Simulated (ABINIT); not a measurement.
**SnS2 (P-3m1): changed settings of a GW run in ABINIT**

A base run on SnS2 (P-3m1), then changed inputs.

Program: ABINIT 10.8.3. Level of theory: PBE and many-body steps on it, plane waves. Results are calculated unless marked as measured.

This is a report of a sequence of runs, with most program output left out.

### 1. Set-up

Symmetry: P-3m1, No. 164, trigonal system. The conventional cell has a = 3.646 Å, b = 3.646 Å, c = 5.893 Å, α = 90.00°, β = 90.00°, γ = 120.00°. Nearest to Sn lie 6 S at 2.58 Å. Nearest to S lie 3 Sn at 2.58 Å. Farther neighbours and most contacts between anions are not listed.

 The runs that relaxed it are not among those shown.

### 2. Screening, 3×3×2 mesh, 219 bands, screening to 190.5 eV

This step: ABINIT 10.8.3; RPA screening on PBE, plane waves, norm-conserving pseudopotentials.

The RPA dielectric matrix is built and inverted for each q.

run.abi reads:

```
acell 3*1.0 Angstrom
rprim 
  3.645599877581 0.000000028408 0.000000000000
  -1.822799963392 3.157182091815 0.000000000000
  0.000000000000 0.000000000000 5.893400000000
ntypat 2
znucl 50 16
natom 3
typat 1 2 2
xred 
  0.000000000000 0.000000000000 0.000000000000
  0.333333333333 0.666666666667 0.252321583226
  0.666666666667 0.333333333333 0.747678416774
pp_dirpath "pseudos"
pseudos "Sn.upf, S.upf"
ecut 38
ngkpt 3 3 2
nshiftk 1
shiftk 0 0 0
kptopt 1
chksymbreak 0
istwfk *1
occopt 1
irdwfk 1
optdriver 3
nband 219
ecuteps 7
inclvkb 2
awtr 1
symchi 1
indata_prefix "in"
outdata_prefix "out"
tmpdata_prefix "tmp"
```

Command:

```
> OMP_NUM_THREADS=1 mpirun -n 4 abinit run.abi > log
```

Elapsed: 64 s, on 4 MPI ranks of Intel Xeon Platinum 8259CL at 2.50GHz (Skylake/Cascade Lake), shared host; peak memory 1.2 GiB.

This step gave:

```
ε∞ with local fields, on this mesh, along the program's q direction : 11.40
the same without local fields                                       : 13.27
plasma frequency                                                    : 26.29 eV
plane waves in the screening matrix                                 : 391
```

Local fields lower ε∞ by 14 %. On a Γ-centred mesh this coarse the value itself is usually too large, while a short band sum pulls it down.

### 3. Base

The self-energy is evaluated for the states that the input lists, and the levels follow from it, in one-shot runs by the linearised quasiparticle equation.

This step: G0W0 on PBE, plane waves, norm-conserving pseudopotentials.

Changes to run.abi since step 2:

```diff
@@ -24,8 +24,17 @@
 irdwfk 1
-optdriver 3
+optdriver 4
 nband 219
+gwcalctyp 0
+ecutsigx 38
+symsigma 1
+nkptgw 2
+kptgw 
+  0.0000000000 0.0000000000 0.0000000000
+  0.3333333333 0.0000000000 0.5000000000
+bdgw 
+  15 19
+  16 19
 ecuteps 7
-inclvkb 2
-awtr 1
-symchi 1
+irdscr 1
+ppmodel 1
 indata_prefix "in"
```

Elapsed: 41 s, on 4 MPI ranks; peak memory 1.2 GiB.

This step gave:

| Property | Result |
| --- | --- |
| G0W0 gap on the points computed | 2.767 eV |
| starting gap on the mesh | 1.875 eV |
| k of the valence top | 0, 0, 0 |
| k of the conduction bottom | 0.3333, 0, 0.5 |
| Z at the valence top | 0.771 |
| Z at the conduction bottom | 0.793 |
| least direct G0W0 gap on the computed points | 2.837 eV |

The gap on the mesh goes from 1.87 eV to 2.77 eV, a correction of +0.89 eV.

### 4. Coulomb singularity

Changes to run.abi since step 3:

```diff
@@ -39,2 +39,3 @@
 ppmodel 1
+gw_icutcoul 7
 indata_prefix "in"
```

Wall time 42 s (4 MPI ranks); peak memory 1.2 GiB.

Numbers from this step:

```yaml
g0w0_gap_on_the_points_computed: 2.774 eV
starting_gap_on_the_mesh: 1.875 eV
k_of_the_valence_top: 0, 0, 0
k_of_the_conduction_bottom: 0.3333, 0, 0.5
z_at_the_valence_top: 0.768
z_at_the_conduction_bottom: 0.79
least_direct_g0w0_gap_on_the_computed_points: 2.844 eV
```

Against G0W0 in ABINIT (3×3×2 mesh, 219 bands, screening to 190.5 eV, Godby-Needs plasmon pole), the gap moves by +0.007 eV.

### 5. Side by side

Times are wall times on 4 MPI ranks of Intel Xeon Platinum 8259CL at 2.50GHz (Skylake/Cascade Lake), shared host, good to a factor of about two. A run's time includes the screening step that it read.

| run | mesh | bands | screening cutoff (eV) | DFT gap (eV) | gap on the mesh (eV) | direct (eV) | ε∞ used | time |
| --- | --- | --- | --- | --- | --- | --- | --- | --- |
| base | 3×3×2 | 219 | 190.5 | 1.875 | 2.767 | 2.837 | 11.40 | 1.8 min |
| Coulomb singularity | 3×3×2 | 219 | 190.5 | 1.875 | 2.774 | 2.844 | 11.40 | 1.8 min |

### 6. Summary of results

```
base                : 2.767 eV
Coulomb singularity : 2.774 eV
known limits        : not at the basis limit; no spin-orbit coupling; coarse k mesh
```

What this shows: Coulomb singularity: +0.007 eV against base (keys changed: gw_icutcoul). Bands and cutoff are finite, so the gap is not at the basis limit. The miss can reach some tenths of an eV and take either sign; the mesh is an error of its own. In the G0W0 runs levels were corrected at 2 k points alone, so a gap called «on the mesh» is the least over those, and an edge elsewhere would be missed. The 3×3×2 mesh is coarse for this cell, which bears on the long-range parts of exchange and screening. The many-body steps are scalar-relativistic: spin-orbit coupling is not in them.

[Paths, hosts, dates, memory and timing lines, banners, echoed tables and standing remarks are left out of the program output.]

[Logs are printed without paths, hosts, clocks, repeated set-up lines and the standing remarks that a program may print on its own settings, such as how far it seeks lower states.]

[Runs of the session that timed out or met a known fault of the program may be left out.]

[Hosts, paths, dates, database ids (printed as entryN), source tags and the programs' standing remarks are cut or masked in the printed files.]

[G0W0 gaps are taken among the corrected bands and points alone; a level outside them can change the order at an edge.]

[Where the unnamed code stands beside ABINIT at settings called matched, ABINIT's density can come from a denser mesh and the files from another edition; pairs whose starting gaps differed by over 0.03 eV were left out, so agreement reads better than it is.]
